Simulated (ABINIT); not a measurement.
# Beyond one shot: Diamond (Fd-3m, 2 atoms a cell), part 2 of 3

Wanted: G0W0 and self-consistent gaps of Diamond (Fd-3m, 2 atoms a cell), with the cost of the cycles.

ABINIT 10.8.3; LDA and many-body steps on it, plane waves. Known limits of the many-body steps: not at the basis limit; coarse k mesh.

So far. Step 4 (G0W0): The gap on the mesh goes from 4.16 eV to 5.40 eV, a correction of +1.24 eV. Step 5 (QSGW, cycle 1): Against G0W0 in ABINIT (6×6×6 mesh, 22 bands, screening to 108.8 eV, Godby-Needs plasmon pole), the gap moves by +0.219 eV.

## (6) Screening, 6×6×6 mesh, 22 bands, screening to 108.8 eV

This step: RPA screening on LDA, plane waves, norm-conserving pseudopotentials.

The input, run.abi:

```
acell 3*1.0 Angstrom
rprim 
  -0.000000000000 1.783370000000 1.783370000000
  1.783370000000 -0.000000000000 1.783370000000
  1.783370000000 1.783370000000 0.000000000000
ntypat 1
znucl 6
natom 2
typat 1 1
xred 
  -0.000000000000 0.000000000000 0.000000000000
  0.250000000000 0.250000000000 0.250000000000
pp_dirpath "pseudos"
pseudos "C.upf"
ecut 37
ngkpt 6 6 6
nshiftk 1
shiftk 0 0 0
kptopt 1
chksymbreak 0
istwfk *1
occopt 1
irdwfk 1
optdriver 3
nband 22
ecuteps 4
inclvkb 2
awtr 1
symchi 1
gwcalctyp 28
mbpt_sciss 2.204 eV
nqptdm 1
qptdm 
  0 0 0
indata_prefix "in"
outdata_prefix "out"
tmpdata_prefix "tmp"
```

On the command line:

```bash
$ OMP_NUM_THREADS=1 mpirun -n 4 abinit run.abi > log
```

The program printed:

```text
.Version 10.8.3 of ABINIT. v10.8.2 released Aug 2026.

 Symmetries : space group Fd -3 m (#227); Bravais cF (face-center cubic)
[... echo of the input left out ...]
== DATASET  1 ==================================================================
-   mpi_nproc: 4, omp_nthreads: 1 (-1 if OMP is not activated)

--- !DatasetInfo
iteration_state: {dtset: 1, }
dimensions: {natom: 2, nkpt: 16, mband: 22, nsppol: 1, nspinor: 1, nspden: 1, mpw: 869, }
cutoff_energies: {ecut:  37.0, pawecutdg:  -1.0, }
electrons: {nelect:   8.00000000E+00, charge:   0.00000000E+00, occopt:   1.00000000E+00, tsmear:   1.00000000E-02, }

 SCREENING: Calculation of the susceptibility and dielectric matrices

 Based on a program developped by R.W. Godby, V. Olevano, G. Onida, and L. Reining.
 Incorporated in ABINIT by V. Olevano, G.-M. Rignanese, and M. Torrent.
.Using double precision arithmetic ; gwpc =  8

[... cell and pseudopotentials left out ...]
--------------------------------------------------------------------------------

 ==== K-mesh for the wavefunctions ====
 Number of points in the irreducible wedge :    16
[... list of points left out ...]
 Together with 48 symmetry operations and time-reversal symmetry
 yields   216 points in the full Brillouin Zone.

 ==== Q-mesh for the screening function ====
 Number of points in the irreducible wedge :    16
[... list of points left out ...]
 Together with 48 symmetry operations and time-reversal symmetry
 yields   216 points in the full Brillouin Zone.

 setmesh: FFT mesh size selected  =    20x   20x   20
          total number of points  =         8000

 vcoul_init : cutoff-mode = AUXILIARY_FUNCTION
 q-points for optical limit:   1
     1)      0.000010    0.000020    0.000030

 Dielectric matrix will be calculated only for some
 selected q points provided by the user through the input variables
 nqptdm and qptdm

- screening: taking advantage of time-reversal symmetry
- Maximum band index for partially occupied states nbvw = 4
- Remaining bands to be divided among processors   nbcw = 18
- Number of bands treated by each node ~4

 rdqps: reading QP wavefunctions of the previous step
        looking for file in_QPS
 file not found, 1st iteration initialized with KS eigenelements

 screening : performing a first self-consistency
 update of the energies in W by a scissor operator
 applying a scissor operator of [eV] :   2.204

 Number of electrons calculated from density =    8.0000; Expected =    8.0000
 average of density, n =  0.104505
 r_s =    1.3170
 omega_plasma =   31.1835 [eV]

 calculating chi0 at frequencies [eV] :
  1    0.000000E+00    0.000000E+00
  2    0.000000E+00    3.118352E+01

--------------------------------------------------------------------------------
  q-point number  1        q = ( 0.000000, 0.000000, 0.000000) [r.l.u.]
--------------------------------------------------------------------------------
[... chi0 elements left out ...]
 For q-point:  0.000010 0.000020 0.000030
  dielectric constant =   5.1437
  dielectric constant without local fields =   5.3290

  Average fulfillment of the sum rule on Im[epsilon] for q-point    1 :     56.11  [%]
[... wings left out ...]
== END DATASET(S) ==============================================================
================================================================================

 -outvars: echo values of variables after computation  --------
           etotal      0.0000000000E+00
            nband          22
             nkpt          16
          spgroup         227
 [... the other variables as echoed above ...]

 Calculation completed.
```

The job ended after 1.2 s (4 MPI ranks of Arm Neoverse V2, shared host; peak memory 0.09 GiB; 4.7 s of CPU time).

Numbers from this step:

| Property | Result |
| --- | --- |
| ε∞ with local fields, on this mesh, along the program's q direction | 5.144 |
| the same without local fields | 5.329 |
| plasma frequency | 31.18 eV |
| plane waves in the screening matrix | 27 |

This screening uses the functional's bands under a rigid shift, the mean opening of the cycle before.

## (7) Screening, 6×6×6 mesh, 22 bands, screening to 108.8 eV

This step: RPA screening on LDA from quasiparticle energies and orbitals, plane waves, norm-conserving pseudopotentials.

run.abi: that of step 6 with these lines changed.

```diff
@@ -29,7 +29,21 @@
 symchi 1
+irdqps 1
 gwcalctyp 28
-mbpt_sciss 2.204 eV
-nqptdm 1
+nqptdm 15
 qptdm 
-  0 0 0
+  0.1666666667 0.0000000000 0.0000000000
+  0.3333333333 0.0000000000 0.0000000000
+  0.5000000000 0.0000000000 0.0000000000
+  0.1666666667 0.1666666667 0.0000000000
+  0.3333333333 0.1666666667 0.0000000000
+  0.5000000000 0.1666666667 0.0000000000
+  -0.3333333333 0.1666666667 0.0000000000
+  -0.1666666667 0.1666666667 0.0000000000
+  0.3333333333 0.3333333333 0.0000000000
+  0.5000000000 0.3333333333 0.0000000000
+  -0.3333333333 0.3333333333 0.0000000000
+  0.5000000000 0.5000000000 0.0000000000
+  0.5000000000 0.3333333333 0.1666666667
+  -0.3333333333 0.3333333333 0.1666666667
+  -0.3333333333 0.5000000000 0.1666666667
 indata_prefix "in"
```

The input, mrgscr.stdin:

```
2
merged
q0_SCR
out_SCR
1
```

On the command line:

```bash
$ OMP_NUM_THREADS=1 mpirun -n 4 abinit run.abi > log; mrgscr < mrgscr.stdin
```

The program printed:

```text
.Version 10.8.3 of ABINIT. v10.8.2 released Aug 2026.

 Symmetries : space group Fd -3 m (#227); Bravais cF (face-center cubic)
[... echo of the input left out ...]
== DATASET  1 ==================================================================
-   mpi_nproc: 4, omp_nthreads: 1 (-1 if OMP is not activated)

--- !DatasetInfo
iteration_state: {dtset: 1, }
dimensions: {natom: 2, nkpt: 16, mband: 22, nsppol: 1, nspinor: 1, nspden: 1, mpw: 869, }
cutoff_energies: {ecut:  37.0, pawecutdg:  -1.0, }
[...]
q-point number  1        q = ( 0.166667, 0.000000, 0.000000) [r.l.u.]
--------------------------------------------------------------------------------
[... chi0 elements left out ...]
  Average fulfillment of the sum rule on Im[epsilon] for q-point    2 :    101.34  [%]

--------------------------------------------------------------------------------
  q-point number  2        q = ( 0.333333, 0.000000, 0.000000) [r.l.u.]
--------------------------------------------------------------------------------
[... chi0 elements left out ...]
  Average fulfillment of the sum rule on Im[epsilon] for q-point    3 :     87.86  [%]

 [... 13 further q-points ...]
```

It took 2.9 s on 4 MPI ranks; peak memory 0.09 GiB.

Numbers from this step:

* plasma frequency: 31.18 eV
* plane waves in the screening matrix: 27

This screening reads the quasiparticle levels of the cycle before.

## (8) QSGW, cycle 2

The corrected levels of the last cycle go back in.

This step: QSGW on LDA, plane waves, norm-conserving pseudopotentials.

run.abi: that of step 7 with these lines changed.

```diff
@@ -23,12 +23,10 @@
 irdwfk 1
-optdriver 3
+optdriver 4
 nband 22
-ecuteps 4
-inclvkb 2
-awtr 1
-symchi 1
-irdqps 1
 gwcalctyp 28
-nqptdm 15
-qptdm 
+ecutsigx 37
+symsigma 0
+nkptgw 16
+kptgw 
+  0.0000000000 0.0000000000 0.0000000000
   0.1666666667 0.0000000000 0.0000000000
@@ -48,2 +46,23 @@
   -0.3333333333 0.5000000000 0.1666666667
+bdgw 
+  1 14
+  1 14
+  1 14
+  1 14
+  1 14
+  1 14
+  1 14
+  1 14
+  1 14
+  1 14
+  1 14
+  1 14
+  1 14
+  1 14
+  1 14
+  1 14
+ecuteps 4
+irdscr 1
+ppmodel 1
+irdqps 1
 indata_prefix "in"
```

On the command line:

```bash
$ OMP_NUM_THREADS=1 mpirun -n 4 abinit run.abi > log
```

The program printed:

```text
.Version 10.8.3 of ABINIT. v10.8.2 released Aug 2026.

 Symmetries : space group Fd -3 m (#227); Bravais cF (face-center cubic)
[... echo of the input left out ...]
== DATASET  1 ==================================================================
-   mpi_nproc: 4, omp_nthreads: 1 (-1 if OMP is not activated)

--- !DatasetInfo
iteration_state: {dtset: 1, }
dimensions: {natom: 2, nkpt: 16, mband: 22, nsppol: 1, nspinor: 1, nspden: 1, mpw: 869, }
cutoff_energies: {ecut:  37.0, pawecutdg:  -1.0, }
[...]
.  kptgw no:  3; Maximum DeltaE = (   2.995   0.030) for band index: 13
[...]
.  kptgw no: 15; Maximum DeltaE = (   4.257  -0.035) for band index: 13
.  kptgw no: 16; Maximum DeltaE = (  -3.565  -3.344) for band index: 13

== END DATASET(S) ==============================================================
================================================================================

 -outvars: echo values of variables after computation  --------
           etotal      0.0000000000E+00
            nband          22
             nkpt          16
          spgroup         227
 [... the other variables as echoed above ...]

 Calculation completed.
```

Run time: 31 s. Hardware: 4 MPI ranks; peak memory 0.86 GiB.

Numbers from this step:

- quasiparticle gap on the mesh: 5.788 eV
- gap of the density functional on the mesh: 4.162 eV
- k of the valence top: 0, 0, 0
- k of the conduction bottom: 0.3333, 0.3333, 0
- least direct quasiparticle gap on the computed points: 7.700 eV

Against the cycle before, the gap moves by +0.170 eV.

## (9) Screening, 6×6×6 mesh, 22 bands, screening to 108.8 eV

This step: RPA screening on LDA, plane waves, norm-conserving pseudopotentials.

The input, run.abi:

```
acell 3*1.0 Angstrom
rprim 
  -0.000000000000 1.783370000000 1.783370000000
  1.783370000000 -0.000000000000 1.783370000000
  1.783370000000 1.783370000000 0.000000000000
ntypat 1
znucl 6
natom 2
typat 1 1
xred 
  -0.000000000000 0.000000000000 0.000000000000
  0.250000000000 0.250000000000 0.250000000000
pp_dirpath "pseudos"
pseudos "C.upf"
ecut 37
ngkpt 6 6 6
nshiftk 1
shiftk 0 0 0
kptopt 1
chksymbreak 0
istwfk *1
occopt 1
irdwfk 1
optdriver 3
nband 22
ecuteps 4
inclvkb 2
awtr 1
symchi 1
gwcalctyp 28
mbpt_sciss 2.413 eV
nqptdm 1
qptdm 
  0 0 0
indata_prefix "in"
outdata_prefix "out"
tmpdata_prefix "tmp"
```

The program printed:

```text
.Version 10.8.3 of ABINIT. v10.8.2 released Aug 2026.

 Symmetries : space group Fd -3 m (#227); Bravais cF (face-center cubic)
[... echo of the input left out ...]
== DATASET  1 ==================================================================
-   mpi_nproc: 4, omp_nthreads: 1 (-1 if OMP is not activated)

--- !DatasetInfo
iteration_state: {dtset: 1, }
dimensions: {natom: 2, nkpt: 16, mband: 22, nsppol: 1, nspinor: 1, nspden: 1, mpw: 869, }
cutoff_energies: {ecut:  37.0, pawecutdg:  -1.0, }
[...]
[... chi0 elements left out ...]
 For q-point:  0.000010 0.000020 0.000030
  dielectric constant =   5.0804
  dielectric constant without local fields =   5.2611

  Average fulfillment of the sum rule on Im[epsilon] for q-point    1 :     56.40  [%]
[... wings left out ...]
== END DATASET(S) ==============================================================
================================================================================

 -outvars: echo values of variables after computation  --------
           etotal      0.0000000000E+00
            nband          22
             nkpt          16
          spgroup         227
 [... the other variables as echoed above ...]

 Calculation completed.
```

The job ended after 1.2 s (4 MPI ranks; peak memory 0.09 GiB).

This step gave:

```
ε∞ with local fields, on this mesh, along the program's q direction : 5.080
the same without local fields                                       : 5.261
plasma frequency                                                    : 31.18 eV
plane waves in the screening matrix                                 : 27
```

This screening uses the functional's bands under a rigid shift, the mean opening of the cycle before.

## (10) Screening, 6×6×6 mesh, 22 bands, screening to 108.8 eV

This step: RPA screening on LDA from quasiparticle energies and orbitals, plane waves, norm-conserving pseudopotentials.

run.abi: that of step 9 with these lines changed.

```diff
@@ -29,7 +29,21 @@
 symchi 1
+irdqps 1
 gwcalctyp 28
-mbpt_sciss 2.413 eV
-nqptdm 1
+nqptdm 15
 qptdm 
-  0 0 0
+  0.1666666667 0.0000000000 0.0000000000
+  0.3333333333 0.0000000000 0.0000000000
+  0.5000000000 0.0000000000 0.0000000000
+  0.1666666667 0.1666666667 0.0000000000
+  0.3333333333 0.1666666667 0.0000000000
+  0.5000000000 0.1666666667 0.0000000000
+  -0.3333333333 0.1666666667 0.0000000000
+  -0.1666666667 0.1666666667 0.0000000000
+  0.3333333333 0.3333333333 0.0000000000
+  0.5000000000 0.3333333333 0.0000000000
+  -0.3333333333 0.3333333333 0.0000000000
+  0.5000000000 0.5000000000 0.0000000000
+  0.5000000000 0.3333333333 0.1666666667
+  -0.3333333333 0.3333333333 0.1666666667
+  -0.3333333333 0.5000000000 0.1666666667
 indata_prefix "in"
```

mrgscr.stdin is that of step 7.

On the command line:

```bash
$ OMP_NUM_THREADS=1 mpirun -n 4 abinit run.abi > log; mrgscr < mrgscr.stdin
```

The program printed:

```text
.Version 10.8.3 of ABINIT. v10.8.2 released Aug 2026.

 Symmetries : space group Fd -3 m (#227); Bravais cF (face-center cubic)
[... echo of the input left out ...]
== DATASET  1 ==================================================================
-   mpi_nproc: 4, omp_nthreads: 1 (-1 if OMP is not activated)

--- !DatasetInfo
iteration_state: {dtset: 1, }
dimensions: {natom: 2, nkpt: 16, mband: 22, nsppol: 1, nspinor: 1, nspden: 1, mpw: 869, }
cutoff_energies: {ecut:  37.0, pawecutdg:  -1.0, }
[...]
q-point number  1        q = ( 0.166667, 0.000000, 0.000000) [r.l.u.]
--------------------------------------------------------------------------------
[... chi0 elements left out ...]
  Average fulfillment of the sum rule on Im[epsilon] for q-point    2 :    101.75  [%]

--------------------------------------------------------------------------------
  q-point number  2        q = ( 0.333333, 0.000000, 0.000000) [r.l.u.]
--------------------------------------------------------------------------------
[... chi0 elements left out ...]
  Average fulfillment of the sum rule on Im[epsilon] for q-point    3 :     88.90  [%]

 [... 13 further q-points ...]
```

Run time: 3 s. Hardware: 4 MPI ranks; peak memory 0.09 GiB; 11 s of CPU time.

This step gave:

```yaml
plasma_frequency: 31.18 eV
plane_waves_in_the_screening_matrix: 27
```

This screening reads the quasiparticle levels of the cycle before.

## (11) QSGW, cycle 3

This step: QSGW on LDA, plane waves, norm-conserving pseudopotentials.

run.abi: that of step 10 with these lines changed.

```diff
@@ -23,12 +23,10 @@
 irdwfk 1
-optdriver 3
+optdriver 4
 nband 22
-ecuteps 4
-inclvkb 2
-awtr 1
-symchi 1
-irdqps 1
 gwcalctyp 28
-nqptdm 15
-qptdm 
+ecutsigx 37
+symsigma 0
+nkptgw 16
+kptgw 
+  0.0000000000 0.0000000000 0.0000000000
   0.1666666667 0.0000000000 0.0000000000
@@ -48,2 +46,23 @@
   -0.3333333333 0.5000000000 0.1666666667
+bdgw 
+  1 14
+  1 14
+  1 14
+  1 14
+  1 14
+  1 14
+  1 14
+  1 14
+  1 14
+  1 14
+  1 14
+  1 14
+  1 14
+  1 14
+  1 14
+  1 14
+ecuteps 4
+irdscr 1
+ppmodel 1
+irdqps 1
 indata_prefix "in"
```

On the command line:

```bash
$ OMP_NUM_THREADS=1 mpirun -n 4 abinit run.abi > log
```

The program printed:

```text
.Version 10.8.3 of ABINIT. v10.8.2 released Aug 2026.

 Symmetries : space group Fd -3 m (#227); Bravais cF (face-center cubic)
[... echo of the input left out ...]
== DATASET  1 ==================================================================
-   mpi_nproc: 4, omp_nthreads: 1 (-1 if OMP is not activated)

--- !DatasetInfo
iteration_state: {dtset: 1, }
dimensions: {natom: 2, nkpt: 16, mband: 22, nsppol: 1, nspinor: 1, nspden: 1, mpw: 869, }
cutoff_energies: {ecut:  37.0, pawecutdg:  -1.0, }
[...]
.  kptgw no:  3; Maximum DeltaE = (  -1.762  -0.037) for band index: 14
[...]
.  kptgw no: 15; Maximum DeltaE = (  -2.239  -0.145) for band index: 14
.  kptgw no: 16; Maximum DeltaE = (   2.078   0.065) for band index: 13

== END DATASET(S) ==============================================================
================================================================================

 -outvars: echo values of variables after computation  --------
           etotal      0.0000000000E+00
            nband          22
             nkpt          16
          spgroup         227
 [... the other variables as echoed above ...]

 Calculation completed.
```

It took 32 s on 4 MPI ranks; peak memory 0.79 GiB; 2.1 min of CPU time.

Numbers from this step:

```
quasiparticle gap on the mesh                         : 5.822 eV
gap of the density functional on the mesh             : 4.162 eV
k of the valence top                                  : 0, 0, 0
k of the conduction bottom                            : 0.3333, 0.3333, 0
least direct quasiparticle gap on the computed points : 7.737 eV
```

Against the cycle before, the gap moves by +0.034 eV.

## (12) Screening, 6×6×6 mesh, 22 bands, screening to 108.8 eV

This step: RPA screening on LDA, plane waves, norm-conserving pseudopotentials.

The input, run.abi:

```
acell 3*1.0 Angstrom
rprim 
  -0.000000000000 1.783370000000 1.783370000000
  1.783370000000 -0.000000000000 1.783370000000
  1.783370000000 1.783370000000 0.000000000000
ntypat 1
znucl 6
natom 2
typat 1 1
xred 
  -0.000000000000 0.000000000000 0.000000000000
  0.250000000000 0.250000000000 0.250000000000
pp_dirpath "pseudos"
pseudos "C.upf"
ecut 37
ngkpt 6 6 6
nshiftk 1
shiftk 0 0 0
kptopt 1
chksymbreak 0
istwfk *1
occopt 1
irdwfk 1
optdriver 3
nband 22
ecuteps 4
inclvkb 2
awtr 1
symchi 1
gwcalctyp 28
mbpt_sciss 2.466 eV
nqptdm 1
qptdm 
  0 0 0
indata_prefix "in"
outdata_prefix "out"
tmpdata_prefix "tmp"
```

The program printed:

```text
.Version 10.8.3 of ABINIT. v10.8.2 released Aug 2026.

 Symmetries : space group Fd -3 m (#227); Bravais cF (face-center cubic)
[... echo of the input left out ...]
== DATASET  1 ==================================================================
-   mpi_nproc: 4, omp_nthreads: 1 (-1 if OMP is not activated)

--- !DatasetInfo
iteration_state: {dtset: 1, }
dimensions: {natom: 2, nkpt: 16, mband: 22, nsppol: 1, nspinor: 1, nspden: 1, mpw: 869, }
cutoff_energies: {ecut:  37.0, pawecutdg:  -1.0, }
[...]
[... chi0 elements left out ...]
 For q-point:  0.000010 0.000020 0.000030
  dielectric constant =   5.0647
  dielectric constant without local fields =   5.2443

  Average fulfillment of the sum rule on Im[epsilon] for q-point    1 :     56.47  [%]
[... wings left out ...]
== END DATASET(S) ==============================================================
================================================================================

 -outvars: echo values of variables after computation  --------
           etotal      0.0000000000E+00
            nband          22
             nkpt          16
          spgroup         227
 [... the other variables as echoed above ...]

 Calculation completed.
```

Wall time 1.3 s (4 MPI ranks); peak memory 0.09 GiB.

This step gave:

```
ε∞ with local fields, on this mesh, along the program's q direction : 5.065
the same without local fields                                       : 5.244
plasma frequency                                                    : 31.18 eV
plane waves in the screening matrix                                 : 27
```

This screening uses the functional's bands under a rigid shift, the mean opening of the cycle before.

(Part 2 of 3 ends here.)

[Paths, hosts, dates, memory and timing lines, banners, echoed tables and standing remarks are left out of the program output.]

[Logs are printed without paths, hosts, clocks, repeated set-up lines and the standing remarks that a program may print on its own settings, such as how far it seeks lower states.]

[Runs of the session that timed out or met a known fault of the program may be left out.]

[Hosts, paths, dates, database ids (printed as entryN), source tags and the programs' standing remarks are cut or masked in the printed files.]

[G0W0 gaps are taken among the corrected bands and points alone; a level outside them can change the order at an edge.]

[Where the unnamed code stands beside ABINIT at settings called matched, ABINIT's density can come from a denser mesh and the files from another edition; pairs whose starting gaps differed by over 0.03 eV were left out, so agreement reads better than it is.]
